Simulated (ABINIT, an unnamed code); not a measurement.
# How the form of the self-energy moves the gap of CaO (P6_3/mmc), part 2 of 2

How much does the gap of CaO (P6_3/mmc) depend on the approximation to the self-energy?

ABINIT 10.8.3; LDA and many-body steps on it, plane waves. Known limits of the many-body steps: not at the basis limit; coarse k mesh.

So far. Step 6 (G0W0, Hybertsen-Louie plasmon pole): Against G0W0 in ABINIT (3×3×2 mesh, 59 bands, screening to 114.3 eV, Godby-Needs plasmon pole), the gap moves by +0.139 eV. Step 7 (One-shot Hartree-Fock): Against G0W0 in ABINIT (3×3×2 mesh, 59 bands, screening to 114.3 eV, Godby-Needs plasmon pole), the gap moves by +8.178 eV.

## 8. Screening, 3×3×2 mesh, 59 bands, screening to 114.3 eV

This step: RPA screening on LDA, plane waves, norm-conserving pseudopotentials.

The input, run.abi:

```
acell 3*1.0 Angstrom
rprim 
  3.991975824494 -0.000000000024 0.000000000000
  -1.995987912227 3.457152475317 0.000000000000
  0.000000000000 0.000000000000 4.784840010000
ntypat 2
znucl 20 8
natom 4
typat 1 1 2 2
xred 
  0.333333333333 0.666666666667 0.750000000000
  0.666666666667 0.333333333333 0.250000000000
  0.333333333333 0.666666666667 0.250000000000
  0.666666666667 0.333333333333 0.750000000000
pp_dirpath "pseudos"
pseudos "Ca.upf, O.upf"
ecut 36
ngkpt 3 3 2
nshiftk 1
shiftk 0 0 0
kptopt 1
chksymbreak 0
istwfk *1
occopt 1
irdwfk 1
optdriver 3
nband 59
ecuteps 4.2
inclvkb 2
awtr 1
symchi 1
gwcalctyp 2
nfreqre 16
freqremax 40 eV
nfreqim 8
spmeth 1
nomegasf 120
indata_prefix "in"
outdata_prefix "out"
tmpdata_prefix "tmp"
```

Run with:

```bash
$ OMP_NUM_THREADS=1 mpirun -n 4 abinit run.abi > log
```

The program printed:

```text
.Version 10.8.3 of ABINIT. v10.8.2 released Aug 2026.

 Symmetries : space group P6_3/m m c (#194); Bravais hP (primitive hexag.)
[... echo of the input left out ...]
== DATASET  1 ==================================================================
-   mpi_nproc: 4, omp_nthreads: 1 (-1 if OMP is not activated)

--- !DatasetInfo
iteration_state: {dtset: 1, }
dimensions: {natom: 4, nkpt: 6, mband: 59, nsppol: 1, nspinor: 1, nspden: 1, mpw: 4632, }
cutoff_energies: {ecut:  36.0, pawecutdg:  -1.0, }
electrons: {nelect:   3.20000000E+01, charge:   0.00000000E+00, occopt:   1.00000000E+00, tsmear:   1.00000000E-02, }

 SCREENING: Calculation of the susceptibility and dielectric matrices

 Based on a program developped by R.W. Godby, V. Olevano, G. Onida, and L. Reining.
 Incorporated in ABINIT by V. Olevano, G.-M. Rignanese, and M. Torrent.
.Using double precision arithmetic ; gwpc =  8

[... cell and pseudopotentials left out ...]
--------------------------------------------------------------------------------

 ==== K-mesh for the wavefunctions ====
 Number of points in the irreducible wedge :     6
[... list of points left out ...]
 Together with 24 symmetry operations and time-reversal symmetry
 yields    18 points in the full Brillouin Zone.

 ==== Q-mesh for the screening function ====
 Number of points in the irreducible wedge :     6
[... list of points left out ...]
 Together with 24 symmetry operations and time-reversal symmetry
 yields    18 points in the full Brillouin Zone.

 setmesh: FFT mesh size selected  =    24x   24x   36
          total number of points  =        20736

 vcoul_init : cutoff-mode = AUXILIARY_FUNCTION
 q-points for optical limit:   1
     1)      0.000010    0.000020    0.000030

- screening: taking advantage of time-reversal symmetry
- Maximum band index for partially occupied states nbvw = 16
- Remaining bands to be divided among processors   nbcw = 43
- Number of bands treated by each node ~10

 Number of electrons calculated from density =   32.0000; Expected =   32.0000
 average of density, n =  0.071809
 r_s =    1.4925
 omega_plasma =   25.8491 [eV]

 calculating chi0 at frequencies [eV] :
  1    0.000000E+00    0.000000E+00
  2    2.666667E+00    0.000000E+00
  3    5.333333E+00    0.000000E+00
[...]
23    0.000000E+00    6.583315E+01
 24    0.000000E+00    9.269379E+01

--------------------------------------------------------------------------------
  q-point number  1        q = ( 0.000000, 0.000000, 0.000000) [r.l.u.]
--------------------------------------------------------------------------------
[... chi0 elements left out ...]
  [... further frequencies ...]

 No. of calculated frequencies >  15, stop printing
 For q-point:  0.000010 0.000020 0.000030
  dielectric constant =   3.4602
  dielectric constant without local fields =   3.8474

  Average fulfillment of the sum rule on Im[epsilon] for q-point    1 :     42.43  [%]
[... wings left out ...]
  q-point number  2        q = ( 0.333333, 0.000000, 0.000000) [r.l.u.]
--------------------------------------------------------------------------------
[... chi0 elements left out ...]
  [... further frequencies ...]

 No. of calculated frequencies >  15, stop printing
  Average fulfillment of the sum rule on Im[epsilon] for q-point    2 :     53.28  [%]

 [... 4 further q-points ...]
```

Numbers from this step:

* ε∞ with local fields, on this mesh, along the program's q direction: 3.460
* the same without local fields: 3.847
* plasma frequency: 25.85 eV
* plane waves in the screening matrix: 177

## 9. G0W0, contour deformation

This step: G0W0 on LDA, plane waves, norm-conserving pseudopotentials.

run.abi, as its differences from that of step 8:

```diff
@@ -25,14 +25,14 @@
 irdwfk 1
-optdriver 3
+optdriver 4
 nband 59
+gwcalctyp 2
+ecutsigx 36
+symsigma 1
+nkptgw 1
+kptgw 
+  0.0000000000 0.0000000000 0.0000000000
+bdgw 
+  15 19
 ecuteps 4.2
-inclvkb 2
-awtr 1
-symchi 1
-gwcalctyp 2
-nfreqre 16
-freqremax 40 eV
-nfreqim 8
-spmeth 1
-nomegasf 120
+irdscr 1
 indata_prefix "in"
```

The program printed:

```text
.Version 10.8.3 of ABINIT. v10.8.2 released Aug 2026.

 Symmetries : space group P6_3/m m c (#194); Bravais hP (primitive hexag.)
[... echo of the input left out ...]
== DATASET  1 ==================================================================
-   mpi_nproc: 4, omp_nthreads: 1 (-1 if OMP is not activated)

--- !DatasetInfo
iteration_state: {dtset: 1, }
dimensions: {natom: 4, nkpt: 6, mband: 59, nsppol: 1, nspinor: 1, nspden: 1, mpw: 4632, }
cutoff_energies: {ecut:  36.0, pawecutdg:  -1.0, }
[...]
16   3.209 -19.263 -24.613   4.765   0.744  -0.344 -19.698  -0.435   2.774
[...]
19   9.232 -13.968  -6.857  -3.646   0.808  -0.238 -11.169   2.800  12.032
       19   0.000   0.000   0.000   0.006   0.000   0.000   0.005   0.005   0.005

== END DATASET(S) ==============================================================
================================================================================

 -outvars: echo values of variables after computation  --------
           etotal      0.0000000000E+00
            nband          59
             nkpt           6
          spgroup         194
 [... the other variables as echoed above ...]

 Calculation completed.
```

This step gave:

| Quantity | Value |
| --- | --- |
| G0W0 gap on the points computed | 4.514 eV |
| starting gap on the mesh | 3.023 eV |
| k of the valence top | 0, 0, 0 |
| k of the conduction bottom | 0, 0, 0 |
| least direct G0W0 gap on the computed points | 4.514 eV |

Against G0W0 in ABINIT (3×3×2 mesh, 59 bands, screening to 114.3 eV, Godby-Needs plasmon pole), the gap moves by −0.030 eV.

## 10. The runs together

```
                                     run   mesh  bands  screening cutoff (eV)  DFT gap (eV)  gap on the mesh (eV)  direct (eV)  ε∞ used
          G0W0, Godby-Needs plasmon pole  3×3×2     59                  114.3         3.023                 4.544        4.544     3.45
G0W0, von der Linden-Horsch plasmon pole  3×3×2     59                  114.3         3.023                 4.444        4.444     3.45
      G0W0, Hybertsen-Louie plasmon pole  3×3×2     59                  114.3         3.023                 4.683        4.683     3.45
                   one-shot Hartree-Fock  3×3×2      -                      -         3.023                12.722       12.722        -
               G0W0, contour deformation  3×3×2     59                  114.3         3.023                 4.514        4.514     3.46
```

## 11. Outcome

| Property | Result |
| --- | --- |
| G0W0, Godby-Needs plasmon pole | 4.544 eV |
| G0W0, von der Linden-Horsch plasmon pole | 4.444 eV |
| G0W0, Hybertsen-Louie plasmon pole | 4.683 eV |
| one-shot Hartree-Fock | 12.722 eV |
| G0W0, contour deformation | 4.514 eV |
| known limits | not at the basis limit; coarse k mesh |

In words: G0W0, von der Linden-Horsch plasmon pole: −0.100 eV against G0W0, Godby-Needs plasmon pole. G0W0, Hybertsen-Louie plasmon pole: +0.139 eV against G0W0, Godby-Needs plasmon pole. One-shot Hartree-Fock: +8.178 eV against G0W0, Godby-Needs plasmon pole. G0W0, contour deformation: −0.030 eV against G0W0, Godby-Needs plasmon pole. Bare exchange alone opens the gap to 12.72 eV; against G0W0, correlation takes back 8.18 eV. Bands and cutoff are finite, so the gap is not at the basis limit. The miss can reach some tenths of an eV and take either sign; the mesh is an error of its own. In the G0W0 runs levels were corrected at 1 k point alone, so a gap called «on the mesh» is the least over those, and an edge elsewhere would be missed. The 3×3×2 mesh is coarse for this cell, which bears on the long-range parts of exchange and screening.

[Paths, hosts, dates, memory and timing lines, banners, echoed tables and standing remarks are left out of the program output.]

[Logs are printed without paths, hosts, clocks, repeated set-up lines and the standing remarks that a program may print on its own settings, such as how far it seeks lower states.]

[Runs of the session that timed out or met a known fault of the program may be left out.]

[Hosts, paths, dates, database ids (printed as entryN), source tags and the programs' standing remarks are cut or masked in the printed files.]

[G0W0 gaps are taken among the corrected bands and points alone; a level outside them can change the order at an edge.]

[Where the unnamed code stands beside ABINIT at settings called matched, ABINIT's density can come from a denser mesh and the files from another edition; pairs whose starting gaps differed by over 0.03 eV were left out, so agreement reads better than it is.]
